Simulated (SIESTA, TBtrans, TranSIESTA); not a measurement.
# 4 layers of MgO(001) between Fe(100) leads: electron transport, part 4 of 6

The experiment to be met: epitaxial Fe/MgO/Fe(001) junctions reach 405 % at room temperature with 1.50 nm of MgO and 914 % at 3 K with 2.18 nm (Exceeding 400% tunnel magnetoresistance at room temperature in epitaxial Fe/MgO/Fe(001) junctions (2021), arXiv 2011.08739). Aim: the magnetoresistance of 4 layers of MgO(001) between Fe(100) leads. The current runs along the third cell vector; the first and last atoms are layers of the leads.

SIESTA 5.4.2, TranSIESTA 5.4.2 and TBtrans 5.4.2; PBE, numerical atomic orbitals (SZP), PseudoDojo norm-conserving files converted to PSML; Green functions with half-infinite leads (the session's first sound run).

So far, conductance (G₀): step 4 (transmission at zero bias, case parallel) 0.00393.

### 5. The open system under bias, case parallel, bias 0.25 V

This step: PBE, numerical atomic orbitals (SZP), PseudoDojo norm-conserving files converted to PSML; open system by non-equilibrium Green functions (TranSIESTA 5.4.2).

Moments parallel. The lower lead's level is set to +0.125 eV and the upper one's to -0.125 eV. The run starts from the density of the voltage before, since a large jump in bias often fails to converge.

Input file DEV.fdf:

```
SystemLabel DEV
NumberOfAtoms 24
NumberOfSpecies 3
%block ChemicalSpeciesLabel
  1 26 Fe
  2 8 O
  3 12 Mg
%endblock ChemicalSpeciesLabel
LatticeConstant 1.0 Ang
%block LatticeVectors
  2.830000 0.000000 0.000000
  0.000000 2.830000 0.000000
  0.000000 0.000000 31.845000
%endblock LatticeVectors
AtomicCoordinatesFormat Ang
%block AtomicCoordinatesAndAtomicSpecies
  0.000000 0.000000 0.707500 1
  1.415000 1.415000 2.122500 1
  0.000000 0.000000 3.537500 1
  1.415000 1.415000 4.952500 1
  0.000000 0.000000 6.367500 1
  1.415000 1.415000 7.782500 1
  0.000000 0.000000 9.197500 1
  1.415000 1.415000 10.612500 1
  1.415000 1.415000 12.772500 2
  0.000000 0.000000 12.772500 3
  0.000000 0.000000 14.872500 2
  1.415000 1.415000 14.872500 3
  1.415000 1.415000 16.972500 2
  0.000000 0.000000 16.972500 3
  0.000000 0.000000 19.072500 2
  1.415000 1.415000 19.072500 3
  0.000000 0.000000 21.232500 1
  1.415000 1.415000 22.647500 1
  0.000000 0.000000 24.062500 1
  1.415000 1.415000 25.477500 1
  0.000000 0.000000 26.892500 1
  1.415000 1.415000 28.307500 1
  0.000000 0.000000 29.722500 1
  1.415000 1.415000 31.137500 1
%endblock AtomicCoordinatesAndAtomicSpecies
%block DM.InitSpin
  1 2.50
  2 2.50
  3 2.50
  4 2.50
  5 2.50
  6 2.50
  7 2.50
  8 2.50
  17 2.50
  18 2.50
  19 2.50
  20 2.50
  21 2.50
  22 2.50
  23 2.50
  24 2.50
%endblock DM.InitSpin
XC.Functional GGA
XC.Authors PBE
PAO.BasisSize SZP
PAO.EnergyShift 0.01 Ry
PAO.SplitNorm 0.15
Mesh.Cutoff 300 Ry
ElectronicTemperature 300 K
Spin polarized
MaxSCFIterations 120
SCF.MustConverge true
SCF.DM.Tolerance 0.002
SCF.H.Tolerance 0.03 eV
TS.SCF.DM.Tolerance 0.0001
TS.SCF.H.Tolerance 3.675e-04 Ry
SCF.Mixer.Method Pulay
SCF.Mixer.Weight 0.05
SCF.Mixer.History 4
WriteMullikenPop 1
%block kgrid.MonkhorstPack
  10 0 0 0.0
  0 10 0 0.0
  0 0 2 0.0
%endblock kgrid.MonkhorstPack
%block TS.Elecs
  Left
  Right
%endblock TS.Elecs
%block TS.Elec.Left
  HS ELEC.TSHS
  DM-init bulk
  chemical-potential Left
  semi-inf-direction -A3
  electrode-position 1
  bulk true
  Eta 0.0001 eV
  Out-of-core true
  tbt.Out-of-core false
%endblock TS.Elec.Left
%block TS.Elec.Right
  HS ELEC.TSHS
  DM-init bulk
  chemical-potential Right
  semi-inf-direction +A3
  electrode-position end -1
  bulk true
  Eta 0.0001 eV
  Out-of-core true
  tbt.Out-of-core false
%endblock TS.Elec.Right
%block TS.ChemPots
  Left
  Right
%endblock TS.ChemPots
%block TS.ChemPot.Left
  mu V/2
  contour.eq
    begin
      C-Left
      T-Left
    end
%endblock TS.ChemPot.Left
%block TS.Contour.C-Left
  part circle
  from -110.0 eV + V/2 to -10 kT + V/2
  points 40
  method g-legendre
%endblock TS.Contour.C-Left
%block TS.Contour.T-Left
  part tail
  from prev to inf
  points 10
  method g-fermi
%endblock TS.Contour.T-Left
%block TS.ChemPot.Right
  mu -V/2
  contour.eq
    begin
      C-Right
      T-Right
    end
%endblock TS.ChemPot.Right
%block TS.Contour.C-Right
  part circle
  from -110.0 eV - V/2 to -10 kT - V/2
  points 40
  method g-legendre
%endblock TS.Contour.C-Right
%block TS.Contour.T-Right
  part tail
  from prev to inf
  points 10
  method g-fermi
%endblock TS.Contour.T-Right
TS.Elecs.Neglect.Principal true
TS.Contours.Eq.Pole 2.5 eV
%block TS.Contours.nEq
  neq
%endblock TS.Contours.nEq
%block TS.Contour.nEq.neq
  part line
  from -|V|/2 - 5 kT to |V|/2 + 5 kT
  delta 0.02 eV
  method mid-rule
%endblock TS.Contour.nEq.neq
Diag.ParallelOverK true
SaveElectrostaticPotential true
DM.UseSaveDM true
SolutionMethod transiesta
TS.Voltage 0.25 eV
TS.SCF.dQ.Converge false
TS.Contours.nEq.Eta 0.005 eV
```

On the command line:

```sh
$ OMP_NUM_THREADS=1 mpirun -n 4 siesta DEV.fdf > parallel.scf0.25.out
```

The log of the run:

```text
[set-up: chosen lines alone; mixer, timer, moment and ruler lines and repeats of a warning are left out throughout]
                           *  WELCOME TO SIESTA  *
reinit: Reading from file DEV.fdf
reinit: System Label: DEV
Semicore shell(s) with  8 electrons included in the valence for Fe
Semicore shell(s) with  8 electrons included in the valence for Mg
# WARNING: This information might be incomplete!
siesta: System type = bulk
initatomlists: Number of atoms, orbitals, and projectors:     24   276   372
redata: Spin configuration                          = collinear
redata: Mesh Cutoff                                 =   300.0000 Ry
redata: Max. number of SCF Iter                     =      120
Total number of electrons:   320.000000
siesta: k-grid: Number of k-points = 116
Electrode: Left has very few k-points in the semi-infinite direction, at least 20 is recommended.
ts: Voltage                                         =    0.2500 Volts
ts: Electronic temperature                          =  300.000000 K
ts: Solution method                                 =    BTD
ts:           >> Electrodes <<
ts: >> Left
ts:   Semi-infinite direction for electrode         = negative wrt. E3
ts:   Chemical shift                                =    0.125000 eV
ts:   Electronic temperature                        =  300.000000 K
ts:   Bulk H, S in electrode region                 =    T
ts: >> Right
ts:   Semi-infinite direction for electrode         = positive wrt. E3
ts:   Chemical shift                                =   -0.125000 eV
ts:   Electronic temperature                        =  300.000000 K
ts:   Bulk H, S in electrode region                 =    T
ts:            >> Residual contour <<
ts:    Number of poles                              =   16
ts:    Number of poles                              =   16
ts:          >> Equilibrium contour <<
ts:         >> non-Equilibrium contour <<
 Left principal cell is perfect!
 Right principal cell is perfect!
Attempting to read DM, EDM from TSDE file... Succeeded...
                     *  WELCOME TO TRANSIESTA  *
InitMesh: MESH = 30 x 30 x 360 = 324000
InitMesh: Mesh cutoff (required, used) =   300.000   310.579 Ry
[...]
transiesta: Charge distribution, target =    320.00000
Total charge                  [Q]  :    178.53559    141.46488    320.00047
Device                        [D]  :     69.31575     58.29044
Left                          [E1] :    54.21633     41.35127
Left                 / device [C1] :     0.28593      0.12741
Right                         [E2] :    54.21633     41.35127
Right                / device [C2] :     0.28593      0.12741
Other                         [O]  :      0.21532      0.21708
Excess charge                [dQ]  :  4.73270E-04
ts-q:         D        E1        C1        E2        C2         dQ    Qup-Qdn
ts-q:   127.850    95.568     0.513    95.568     0.300  0.231E+00  0.368E+02
[...]
iscf     Eharris(eV)        E_KS(eV)     FreeEng(eV)     dDmax    Ef(eV) dHmax(eV)
ts-scf:    1   -79377.479616   -79412.381218   -79412.381218  0.093100 -4.334678 45.991109
ts-q:   192.207    95.568  -138.103    95.568     1.017 -0.733E+02  0.207E+02
ts-scf:    2   455844.499549    79439.756588    79439.756588 12.874410 -4.334678**********
ts-q:   129.456    95.568     0.888    95.568     0.825  0.274E+01  0.357E+02
ts-scf:    3   -80554.726165   -79367.577934   -79367.577934 12.825896 -4.334678134.200420
[... cut ...]
[...]
ts-q:   127.607    95.568     0.413    95.568     0.413  0.689E-03  0.371E+02
ts-scf:   60   -79429.004154   -79429.005823   -79429.005823  0.000360 -4.334678  0.007234
ts-q:   127.607    95.568     0.413    95.568     0.413  0.598E-03  0.371E+02
ts-scf:   61   -79429.004763   -79429.005320   -79429.005320  0.000627 -4.334678  0.008635
ts-q:   127.607    95.568     0.413    95.568     0.413  0.832E-03  0.371E+02
ts-scf:   62   -79429.010223   -79429.007696   -79429.007696  0.000425 -4.334678  0.006837
ts-q:   127.607    95.568     0.413    95.568     0.413  0.718E-03  0.371E+02
ts-scf:   63   -79429.005713   -79429.006743   -79429.006743  0.000675 -4.334678  0.003914
ts-q:   127.607    95.568     0.413    95.568     0.413  0.736E-03  0.371E+02
ts-scf:   64   -79429.005910   -79429.006320   -79429.006320  0.000871 -4.334678  0.002936
ts-q:   127.607    95.568     0.413    95.568     0.413  0.815E-03  0.371E+02
ts-scf:   65   -79429.009328   -79429.007795   -79429.007795  0.000299 -4.334678  0.005027
ts-q:   127.607    95.568     0.413    95.568     0.413  0.734E-03  0.371E+02
ts-scf:   66   -79429.004820   -79429.006339   -79429.006339  0.000404 -4.334678  0.004035
ts-q:   127.607    95.568     0.413    95.568     0.413  0.730E-03  0.371E+02
ts-scf:   67   -79429.006261   -79429.006301   -79429.006301  0.000001 -4.334678  0.004034
SCF Convergence by DM+H criterion
max |DM_out - DM_in|         :     0.0000009597
max |H_out - H_in|      (eV) :     0.0040335866
     Q(TS) - Q(dev)          :     0.0007303764
SCF cycle converged after 67 iterations
[...]
siesta: E_KS(eV) =           -62814.3967
[...]
Max    1.395413    constrained
[...]
Max    1.395413    constrained
[...]
transiesta: Charge distribution, target =    320.00000
Total charge                  [Q]  :    178.53896    141.46177    320.00073
Device                        [D]  :     69.31789     58.28945
Left                          [E1] :    54.21633     41.35127
Left                 / device [C1] :     0.28633      0.12667
Right                         [E2] :    54.21633     41.35127
Right                / device [C2] :     0.28676      0.12603
Other                         [O]  :      0.21532      0.21708
Excess charge                [dQ]  :  7.30376E-04
[...]
siesta: Final energy (eV):
siesta:  Band Struct. =  -11526.627152
siesta:       Kinetic =   30254.178903
siesta:       Hartree =   37249.007863
siesta:         Edftu =       0.000000
siesta:       Eso     =       0.000000
siesta:    Ext. field =       0.000000
siesta:         Exch. =   -8609.466159
siesta:         Corr. =    -496.900311
siesta:     Bulk bias =       0.000000
siesta:   Exch.-corr. =   -9106.366470
siesta:  Ion-electron = -106817.526876
siesta:       Ion-ion =  -14393.690105
siesta:       Ekinion =       0.000000
siesta: D3 dispersion =       0.000000
siesta:         Total =  -62814.396685
ts:         E-dN  =       0.128217
ts:     Band Stru =   -4582.858113
ts:       Kinetic =   11320.276481
ts:      Ion-elec = -104498.234070
ts:         Total =  -79429.006301
siesta:         Fermi =      -4.334678
siesta: Atomic forces (eV/Ang):
siesta:      1   -0.000000    0.000000   -0.002555
siesta:      2    0.000000   -0.000000    0.020280
siesta:      3   -0.000000   -0.000000    0.000725
siesta:      4    0.000005   -0.000009    0.026910
siesta:      5    0.000002    0.000000   -0.114622
siesta:      6   -0.000004   -0.000001    0.149245
siesta:      7   -0.000003    0.000018    0.165479
siesta:      8    0.000000   -0.000123   -0.632503
siesta:      9    0.000020    0.000062    0.316519
siesta:     10    0.000003   -0.000111   -1.395413
siesta:     11   -0.000017   -0.000007    0.062298
siesta:     12   -0.000006    0.000527   -0.177430
siesta:     13   -0.000064    0.001189    0.072914
siesta:     14    0.000014   -0.001300    0.033966
siesta:     15   -0.000017   -0.000047   -0.203179
siesta:     16    0.000066   -0.000235    1.310367
siesta:     17   -0.000009   -0.003297    0.603102
siesta:     18    0.000017    0.004535   -0.160692
siesta:     19    0.000006   -0.001232   -0.173314
siesta:     20   -0.000011    0.000027    0.097436
siesta:     21   -0.000005    0.000005   -0.028976
siesta:     22    0.000000   -0.000000   -0.000177
siesta:     23   -0.000000   -0.000000    0.011071
siesta:     24    0.000000    0.000000   -0.008588
siesta: ----------------------------------------
siesta:    Tot    0.000000    0.000001   -0.027139
[...]
WARNING: BASIS_ENTHALPY and BASIS_HARRIS_ENTHALPY files are deprecated. They will be removed in future releases.
[...]
Mulliken Atomic Populations:
Atom #   charge [q] valence [e]      Sz [e]  Species
     1     0.000000   16.000000    2.143884  Fe
     2     0.000000   16.000000    2.143884  Fe
     3     0.000010   15.999990    2.143853  Fe
     4    -0.000198   16.000198    2.143239  Fe
     5    -0.001492   16.001492    2.164495  Fe
     6     0.011378   15.988622    2.204658  Fe
     7    -0.100051   16.100051    2.553775  Fe
     8     0.194530   15.805470    3.073209  Fe
     9    -0.636441    6.636441    0.037881  O
    10     0.555770    9.444230   -0.083145  Mg
    11    -0.671679    6.671679    0.002570  O
    12     0.646062    9.353938    0.006941  Mg
    13    -0.671889    6.671889    0.002689  O
    14     0.648706    9.351294    0.009237  Mg
    15    -0.636087    6.636087    0.038374  O
    16     0.557015    9.442985   -0.082528  Mg
    17     0.194531   15.805469    3.075495  Fe
    18    -0.100699   16.100699    2.554138  Fe
    19     0.011455   15.988545    2.205086  Fe
    20    -0.001463   16.001463    2.164590  Fe
    21    -0.000199   16.000199    2.143250  Fe
    22     0.000010   15.999990    2.143853  Fe
    23    -0.000000   16.000000    2.143884  Fe
    24    -0.000000   16.000000    2.143884  Fe
-------------------------------------------
 Total    -0.000730               37.077195
[...]
Job completed
Job completed
```

Run time: 31 min. Hardware: 4 MPI ranks of Arm Neoverse V1, shared host; peak memory 0.91 GiB.

This step gave:

```yaml
excess_charge_of_the_open_region: 7.30e-4 e
```

Electrostatic, planar mean. The potential energy less that at 0 V, bias 0.25 V by z:

| z (Å) | potential energy less that at 0 V, bias 0.25 V (eV) |
| --- | --- |
| 0 | 0.125 |
| 1 | 0.125 |
| 2 | 0.125 |
| 3 | 0.125 |
| 4 | 0.126 |
| 5 | 0.126 |
| 6 | 0.126 |
| 7 | 0.126 |
| 8 | 0.126 |
| 9 | 0.126 |
| 10 | 0.128 |
| 11 | 0.128 |
| 12 | 0.106 |
| 13 | 0.0825 |
| 14 | 0.0458 |
| 15 | 0.0105 |
| 16 | -0.0283 |
| 17 | -0.0534 |
| 18 | -0.0757 |
| 19 | -0.0990 |
| 20 | -0.116 |
| 21 | -0.128 |
| 22 | -0.125 |
| 23 | -0.127 |
| 24 | -0.127 |
| 25 | -0.127 |
| 26 | -0.127 |
| 27 | -0.127 |
| 28 | -0.126 |
| 29 | -0.126 |
| 30 | -0.126 |
| 31 | -0.126 |

Mulliken moment by atom:

| atom | Mulliken moment (μB) |
| --- | --- |
| Fe1 | 2.14 |
| Fe2 | 2.14 |
| Fe3 | 2.14 |
| Fe4 | 2.14 |
| Fe5 | 2.17 |
| Fe6 | 2.21 |
| Fe7 | 2.55 |
| Fe8 | 3.07 |
| O9 | 0.04 |
| Mg10 | -0.08 |
| O11 | 0.00 |
| Mg12 | 0.01 |
| O13 | 0.00 |
| Mg14 | 0.01 |
| O15 | 0.04 |
| Mg16 | -0.08 |
| Fe17 | 3.08 |
| Fe18 | 2.55 |
| Fe19 | 2.21 |
| Fe20 | 2.17 |
| Fe21 | 2.14 |
| Fe22 | 2.14 |
| Fe23 | 2.14 |
| Fe24 | 2.14 |

The open region is not held to a fixed charge; it ends 7.3e-4 electron over neutrality, which is small. Between means over 1.5 Å inside either lead (below z = 10.6 and above 21.2 Å) the potential energy changes by 101 % of the bias.

### 6. Transmission and current under bias, case parallel, bias 0.25 V

This step: PBE, numerical atomic orbitals (SZP), PseudoDojo norm-conserving files converted to PSML; open system by non-equilibrium Green functions (TBtrans 5.4.2).

The transmission is formed anew from the Hamiltonian under bias, and the current is its integral weighted by the difference of the leads' Fermi functions.

Input file TBT.fdf:

```
TS.Voltage 0.25 eV
%block TBT.k
  18 0 0 0.0
  0 18 0 0.0
  0 0 1 0.0
%endblock TBT.k
%block TBT.Contour.line
  from -1.02 eV to 1.02 eV
  delta 0.04 eV
  method mid-rule
%endblock TBT.Contour.line
TBT.T.Bulk true
TBT.DOS.Gf true
TBT.T.Eig 0
TBT.Elecs.Eta 0.0001 eV
%include DEV.fdf
```

On the command line:

```sh
$ OMP_NUM_THREADS=1 mpirun -n 4 tbtrans TBT.fdf > parallel.tbt0.25.out
```

The log of the run:

```text
[set-up: chosen lines alone; mixer, timer, moment and ruler lines and repeats of a warning are left out throughout]
                           *  WELCOME TO TBtrans  *
reinit: Reading from file TBT.fdf
reinit: System Label: DEV
tbt: Number of transport k-points = 164
tbt: Electronic temperature (reference)             =  300.0000 K
tbt: Voltage                                        =    0.2500 Volts
tbt:           >> Electrodes <<
tbt: >> Left
tbt:   Chemical shift                               =    0.125000 eV
tbt:   Electronic temperature                       =  300.000000 K
tbt:   Electrode self-energy imaginary Eta          =  0.1000E-03 eV
tbt: >> Right
tbt:   Chemical shift                               =   -0.125000 eV
tbt:   Electronic temperature                       =  300.000000 K
tbt:   Electrode self-energy imaginary Eta          =  0.1000E-03 eV
ts:              >> TBtrans contour <<
 Left principal cell is perfect!
 Right principal cell is perfect!
Region (12): [A]-device
  [ 7 -- 18 ]
  [ 1 -- 6 ]
  [ 19 -- 24 ]
  [ 14 -- 18 ]
Region (3): [TRI] device region
tbt: [memory] sum of electrode and sparse: 6.787 MB
tbt: Estimated file size of DEV.TBT_UP.nc: 8.912 MB
[...]
Currents (ensure entire Fermi function window):
Left -> Right, V [V] / I [A]: 0.250000     V / 0.487534E-07 A
Left -> Right, V [V] / P [W]: 0.250000     V / -.586563E-08 W
[...]
tbt: Estimated file size of DEV.TBT_DN.nc: 8.912 MB
[...]
Currents (ensure entire Fermi function window):
Left -> Right, V [V] / I [A]: 0.250000     V / 0.403544E-09 A
Left -> Right, V [V] / P [W]: 0.250000     V / -.661980E-10 W
```

Run time: 3.7 min. Hardware: 4 MPI ranks; peak memory 0.27 GiB.

This step gave:

* transmission of spin up: 0.005032
* transmission of spin down: 1.06e-5
* current: 4.92e-8 A, both spins

Each spin; bias 0.25 V. Table of transmission by energy, zero at the mean Fermi level:

| energy (eV) | up | down |
| --- | --- | --- |
| -1.000 | 0.00168 | 3.2e-4 |
| -0.920 | 0.00208 | 2.4e-4 |
| -0.800 | 0.00238 | 1.5e-4 |
| -0.720 | 0.00267 | 1.3e-4 |
| -0.600 | 0.00310 | 1.0e-4 |
| -0.520 | 0.00338 | 8.8e-5 |
| -0.440 | 0.00365 | 7.7e-5 |
| -0.320 | 0.00404 | 5.1e-5 |
| -0.240 | 0.00429 | 6.1e-5 |
| -0.160 | 0.00453 | 1.3e-4 |
| -0.040 | 0.00490 | 1.3e-5 |
| 0.000 | 0.00503 | 1.1e-5 |
| 0.040 | 0.00516 | 1.4e-5 |
| 0.160 | 0.00555 | 9.5e-5 |
| 0.240 | 0.00582 | 2.9e-5 |
| 0.320 | 0.00610 | 3.8e-5 |
| 0.440 | 0.00654 | 4.8e-5 |
| 0.520 | 0.00684 | 4.5e-5 |
| 0.600 | 0.00716 | 4.9e-5 |
| 0.720 | 0.00765 | 1.1e-4 |
| 0.800 | 0.00799 | 1.5e-4 |
| 0.920 | 0.00854 | 2.6e-4 |
| 1.000 | 0.00892 | 4.2e-4 |

The current is 49.2 nA for both spins, so I/V is 0.00254 G0. TBtrans prints each spin apart. By hand: Landauer's sum over the window from -0.125 to 0.125 eV: T (mean of the spins) at five even points is 0.00237, 0.00245, 0.00252, 0.00263, 0.00273, Simpson's rule gives a mean of 0.00254, and I ≈ 77.48 µS × 0.00254 × 0.25 V = 49.1 nA, with sharp Fermi edges.

### 7. The open system under bias, case parallel, bias 0.5 V

This step: PBE, numerical atomic orbitals (SZP), PseudoDojo norm-conserving files converted to PSML; open system by non-equilibrium Green functions (TranSIESTA 5.4.2).

Moments parallel. The bias moves on to 0.5 V from the last converged density.

Changes to DEV.fdf since step 5:

```diff
@@ -167,3 +167,3 @@
 SolutionMethod transiesta
-TS.Voltage 0.25 eV
+TS.Voltage 0.5 eV
 TS.SCF.dQ.Converge false
```

On the command line:

```sh
$ OMP_NUM_THREADS=1 mpirun -n 4 siesta DEV.fdf > parallel.scf0.5.out
```

The log of the run:

```text
[...]
initatomlists: Number of atoms, orbitals, and projectors:     24   276   372
siesta: k-grid: Number of k-points = 116
ts: Voltage                                         =    0.5000 Volts
Attempting to read DM, EDM from TSDE file... Succeeded...
InitMesh: MESH = 30 x 30 x 360 = 324000
[...]
iscf     Eharris(eV)        E_KS(eV)     FreeEng(eV)     dDmax    Ef(eV) dHmax(eV)
[...]
ts-scf:   60   -79429.018730   -79429.018477   -79429.018477  0.001237 -4.334678  0.001579
ts-q:   127.608    95.568     0.413    95.568     0.412  0.852E-03  0.371E+02
[...]
ts-scf:   62   -79429.017694   -79429.018932   -79429.018932  0.000794 -4.334678  0.002566
ts-q:   127.608    95.568     0.413    95.568     0.412  0.733E-03  0.371E+02
ts-scf:   63   -79429.018919   -79429.018924   -79429.018924  0.000056 -4.334678  0.002651
[...]
SCF Convergence by DM+H criterion
max |DM_out - DM_in|         :     0.0000561079
max |H_out - H_in|      (eV) :     0.0026507746
     Q(TS) - Q(dev)          :     0.0007331566
SCF cycle converged after 63 iterations
Total charge                  [Q]  :    178.54028    141.46045    320.00073
Excess charge                [dQ]  :  7.33157E-04
siesta:         Total =  -62814.409308
siesta:         Fermi =      -4.334678
Job completed
```

The job ended after 31 min (4 MPI ranks; peak memory 0.91 GiB).

Electrostatic, planar mean. Table of potential energy less that at 0 V, bias 0.5 V by z:

| z (Å) | potential energy less that at 0 V, bias 0.5 V (eV) |
| --- | --- |
| 0 | 0.250 |
| 1 | 0.250 |
| 2 | 0.250 |
| 3 | 0.250 |
| 4 | 0.250 |
| 5 | 0.250 |
| 6 | 0.250 |
| 7 | 0.250 |
| 8 | 0.250 |
| 9 | 0.250 |
| 10 | 0.252 |
| 11 | 0.253 |
| 12 | 0.214 |
| 13 | 0.174 |
| 14 | 0.111 |
| 15 | 0.0530 |
| 16 | -0.0120 |
| 17 | -0.0635 |
| 18 | -0.117 |
| 19 | -0.181 |
| 20 | -0.227 |
| 21 | -0.255 |
| 22 | -0.252 |
| 23 | -0.252 |
| 24 | -0.252 |
| 25 | -0.251 |
| 26 | -0.251 |
| 27 | -0.251 |
| 28 | -0.251 |
| 29 | -0.251 |
| 30 | -0.251 |
| 31 | -0.251 |

The open region is not held to a fixed charge; it ends 7.3e-4 electron over neutrality, which is small. Between means over 1.5 Å inside either lead (below z = 10.6 and above 21.2 Å) the potential energy changes by 101 % of the bias.

(Part 4 of 6 ends here.)

[Logs are printed without paths, hosts, clocks, repeated set-up lines and the standing remarks that a program may print on its own settings, such as how far it seeks lower states.]

[Hosts, paths, dates, database ids (printed as entryN), source tags and the programs' standing remarks are cut or masked in the printed files.]

[The hand estimate by Mott's formula is printed only where it lies within 25 % of the full integral.]
